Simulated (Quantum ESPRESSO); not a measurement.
# BAs (F-43m): pressure coefficients of the zone-centre modes

Aim: pressure coefficients and Grüneisen parameters of the optical modes of BAs (F-43m).

Calculated with Quantum ESPRESSO 7.5; DFT LDA, scalar-relativistic, plane waves, GBRV ultrasoft pseudopotentials.

## 1. Set-up

Symmetry: F-43m, No. 216, cubic system. The conventional cell has a = 4.747 Å, b = 4.747 Å, c = 4.747 Å, α = 90.00°, β = 90.00°, γ = 90.00°. B has 4 As at 2.06 Å nearest. As has 4 B at 2.06 Å nearest. Farther neighbours are not listed.

This is the cell after its relaxation at this level of theory, not the database cell from which that began.

## 2. Runs at several pressures

At each target pressure cell and atoms are relaxed, then the response at Γ is solved (no LO-TO term, no sum rule). Modes are followed by their symmetry labels, the optical ones numbered from below. Cutoff 50 Ry, k mesh 8×8×8. The relaxations use a cutoff a fifth higher.

From the response at 20 GPa:

What it wrote:

```text
[banners, grids, parts of the stress and lines that vanish by symmetry left out]
Program PHONON v.7.5
     Reading xml data from directory:

[...]
Exchange-correlation= PZ
                           (   1   1   0   0   0   0   0)
[...]
kinetic-energy cut-off    =      50.0000  Ry
     charge density cut-off    =     400.0000  Ry
     convergence threshold     =      1.0E-18
[...]
Exchange-correlation= PZ
                           (   1   1   0   0   0   0   0)
[...]
q = (   0.0000000   0.0000000   0.0000000 )
     25 Sym.Ops. (with q -> -q+G )
     G cutoff =  758.2857  (  22075 G-vectors)     FFT grid: ( 40, 40, 40)
     G cutoff =  379.1429  (   7799 G-vectors)  smooth grid: ( 27, 27, 27)
     number of k points=    29
[...]
Mode symmetry, T_d (-43m)  point group:
[...]
Dielectric constant
[...]
End of electric fields calculation
          Dielectric constant in cartesian axis
          (       9.705400021      -0.000000000      -0.000000000 )
          (       0.000000000       9.705400021       0.000000000 )
          (      -0.000000000      -0.000000000       9.705400021 )
          Effective charges (d Force / dE) in cartesian axis without acoustic sum rule applied (asr)
           atom    1  B     Mean Z*:       -0.88745
      Ex  (       -0.88745       -0.00000       -0.00000 )
      Ey  (       -0.00000       -0.88745        0.00000 )
      Ez  (       -0.00000        0.00000       -0.88745 )
           atom    2  As    Mean Z*:        0.80337
      Ex  (        0.80337        0.00000        0.00000 )
      Ey  (        0.00000        0.80337       -0.00000 )
      Ez  (        0.00000       -0.00000        0.80337 )
          Effective charges Sum: Mean:       -0.08408
[...]
Effective charges (d Force / dE) in cartesian axis with asr applied:
           atom    1  B     Mean Z*:       -0.84541
[...]
atom    2  As    Mean Z*:        0.84541
[...]
Representation #   1 modes #   1   2   3
[...]
End of self-consistent calculation
     Convergence has been achieved
     Representation #   2 modes #   4   5   6
[...]
End of self-consistent calculation
     Convergence has been achieved
[...]
Dielectric constant in cartesian axis
          (       9.705400021      -0.000000000      -0.000000000 )
          (       0.000000000       9.705400021       0.000000000 )
          (      -0.000000000      -0.000000000       9.705400021 )
          Effective charges (d Force / dE) in cartesian axis without acoustic sum rule applied (asr)
           atom    1  B     Mean Z*:       -0.88745
      Ex  (       -0.88745       -0.00000       -0.00000 )
      Ey  (       -0.00000       -0.88745        0.00000 )
      Ez  (       -0.00000        0.00000       -0.88745 )
           atom    2  As    Mean Z*:        0.80337
      Ex  (        0.80337        0.00000        0.00000 )
      Ey  (        0.00000        0.80337       -0.00000 )
      Ez  (        0.00000       -0.00000        0.80337 )
          Effective charges Sum: Mean:       -0.08408
[...]
Effective charges (d Force / dE) in cartesian axis with asr applied:
           atom    1  B     Mean Z*:       -0.84541
[...]
atom    2  As    Mean Z*:        0.84541
[...]
q = (    0.000000000   0.000000000   0.000000000 )
[...]
freq (    1) =      -0.212885 [THz] =      -7.101079 [cm-1]
     freq (    2) =      -0.212885 [THz] =      -7.101079 [cm-1]
     freq (    3) =      -0.212885 [THz] =      -7.101079 [cm-1]
     freq (    4) =      23.512582 [THz] =     784.295317 [cm-1]
     freq (    5) =      23.512582 [THz] =     784.295317 [cm-1]
     freq (    6) =      23.512582 [THz] =     784.295317 [cm-1]
[...]
Mode symmetry, T_d (-43m)  point group:
     freq (   1-   3) =         -7.1  [cm-1]   --> T_2  G_15 P_4   I+R
     freq (   4-   6) =        784.3  [cm-1]   --> T_2  G_15 P_4   I+R

   JOB DONE.
```

The run near 12.1 GPa is held back.

```csv
pressure (GPa),volume (Å³/atom),T2 (cm⁻¹)
-3.94,13.759,682.18
0.06,13.369,702.62
4.06,13.030,721.19
8.07,12.729,738.54
12.07,12.460,?
16.07,12.216,769.88
20.08,11.993,784.30
```

## 3. The fit

With u = ln(V/V₀), counted from the first relaxed cell, a cubic through P(u) has the slope −B at u = 0, which gives B = 148 GPa. Polynomials ln ω = ln ω₀ − γ u + c u² + d u³ through the other rows give γ, and the pressure coefficient is dω/dP = γ ω₀ / B. The held-back run has u = -0.0704.

```csv
mode,ω₀ (cm⁻¹),γ,c,d,dω/dP (cm⁻¹/GPa),secant from -4 to 4 GPa,predicted at 12.1 GPa
T2,702.6,1.022,-0.11,-0.2,4.86,4.87,754.7
```

## 4. The run that was held back

What it wrote:

```text
[banners, grids, parts of the stress and lines that vanish by symmetry left out]
[banner, memory and clock lines left out]
Program PHONON v.7.5

[...]
Exchange-correlation= PZ
                           (   1   1   0   0   0   0   0)
[...]
kinetic-energy cut-off    =      50.0000  Ry
     charge density cut-off    =     400.0000  Ry
     convergence threshold     =      1.0E-18
[...]
Exchange-correlation= PZ
                           (   1   1   0   0   0   0   0)
[...]
q = (   0.0000000   0.0000000   0.0000000 )
     25 Sym.Ops. (with q -> -q+G )
     G cutoff =  777.8624  (  22659 G-vectors)     FFT grid: ( 40, 40, 40)
     G cutoff =  388.9312  (   7991 G-vectors)  smooth grid: ( 27, 27, 27)
     number of k points=    29
[...]
Mode symmetry, T_d (-43m)  point group:
[...]
Dielectric constant
[...]
End of electric fields calculation
          Dielectric constant in cartesian axis
          (       9.816647120       0.000000000       0.000000000 )
          (       0.000000000       9.816647120      -0.000000000 )
          (      -0.000000000      -0.000000000       9.816647120 )
          Effective charges (d Force / dE) in cartesian axis without acoustic sum rule applied (asr)
           atom    1  B     Mean Z*:       -0.77597
      Ex  (       -0.77597        0.00000        0.00000 )
      Ey  (        0.00000       -0.77597        0.00000 )
      Ez  (       -0.00000        0.00000       -0.77597 )
           atom    2  As    Mean Z*:        0.69122
      Ex  (        0.69122       -0.00000        0.00000 )
[...]
Representation #   1 modes #   1   2   3
[...]
End of self-consistent calculation
     Convergence has been achieved
     Representation #   2 modes #   4   5   6
[...]
End of self-consistent calculation
     Convergence has been achieved
[...]
Dielectric constant in cartesian axis
          (       9.816647120       0.000000000       0.000000000 )
          (       0.000000000       9.816647120      -0.000000000 )
          (      -0.000000000      -0.000000000       9.816647120 )
          Effective charges (d Force / dE) in cartesian axis without acoustic sum rule applied (asr)
           atom    1  B     Mean Z*:       -0.77597
      Ex  (       -0.77597        0.00000        0.00000 )
      Ey  (        0.00000       -0.77597        0.00000 )
      Ez  (       -0.00000        0.00000       -0.77597 )
           atom    2  As    Mean Z*:        0.69122
      Ex  (        0.69122       -0.00000        0.00000 )
      Ey  (       -0.00000        0.69122        0.00000 )
      Ez  (        0.00000       -0.00000        0.69122 )
          Effective charges Sum: Mean:       -0.08475
[...]
Effective charges (d Force / dE) in cartesian axis with asr applied:
           atom    1  B     Mean Z*:       -0.73360
[...]
atom    2  As    Mean Z*:        0.73360
[...]
q = (    0.000000000   0.000000000   0.000000000 )
[...]
freq (    1) =      -0.195983 [THz] =      -6.537299 [cm-1]
     freq (    2) =      -0.195983 [THz] =      -6.537299 [cm-1]
     freq (    3) =      -0.195983 [THz] =      -6.537299 [cm-1]
     freq (    4) =      22.625200 [THz] =     754.695437 [cm-1]
     freq (    5) =      22.625200 [THz] =     754.695437 [cm-1]
     freq (    6) =      22.625200 [THz] =     754.695437 [cm-1]
[...]
Mode symmetry, T_d (-43m)  point group:
     freq (   1-   3) =         -6.5  [cm-1]   --> T_2  G_15 P_4   I+R
     freq (   4-   6) =        754.7  [cm-1]   --> T_2  G_15 P_4   I+R
```

It gives 754.70 (T2) cm⁻¹; the miss is 0.04 cm⁻¹.

## 5. Summary of results

```json
{
 "pressure coefficient of T2": "4.86 cm⁻¹/GPa",
 "bulk modulus": "148 GPa"
}
```

**Reading.** The T2 mode of BAs (F-43m) shifts by 4.9 cm⁻¹ a GPa at zero pressure. These are harmonic values at zero temperature for the structure held in this symmetry; a run at Γ can't show instabilities elsewhere in the zone, and a change of phase was not looked for.

Measured cost of this study's runs, whether or not they are used above (LDA, BAs, 2 atoms, k-mesh 8×8×8, cutoff 50 Ry), all on 4 MPI ranks of Arm Neoverse V2, shared host:

| program | run | runs | wall time |
| --- | --- | --- | --- |
| Quantum ESPRESSO's pw.x | SCF | 7 | 2.3 to 3.7 s each |
| Quantum ESPRESSO's ph.x | phonons by linear response | 7 | 21 to 25 s each |

Each time is that of one step. Some steps read the files of earlier runs, which need not all be listed here.

[Host names and launcher messages were left out of these logs when they were recorded.]

[Logs are printed without paths, hosts, clocks, repeated set-up lines and the standing remarks that a program may print on its own settings, such as how far it seeks lower states.]

[Hosts, paths, dates, database ids (printed as entryN), source tags and the programs' standing remarks are cut or masked in the printed files.]
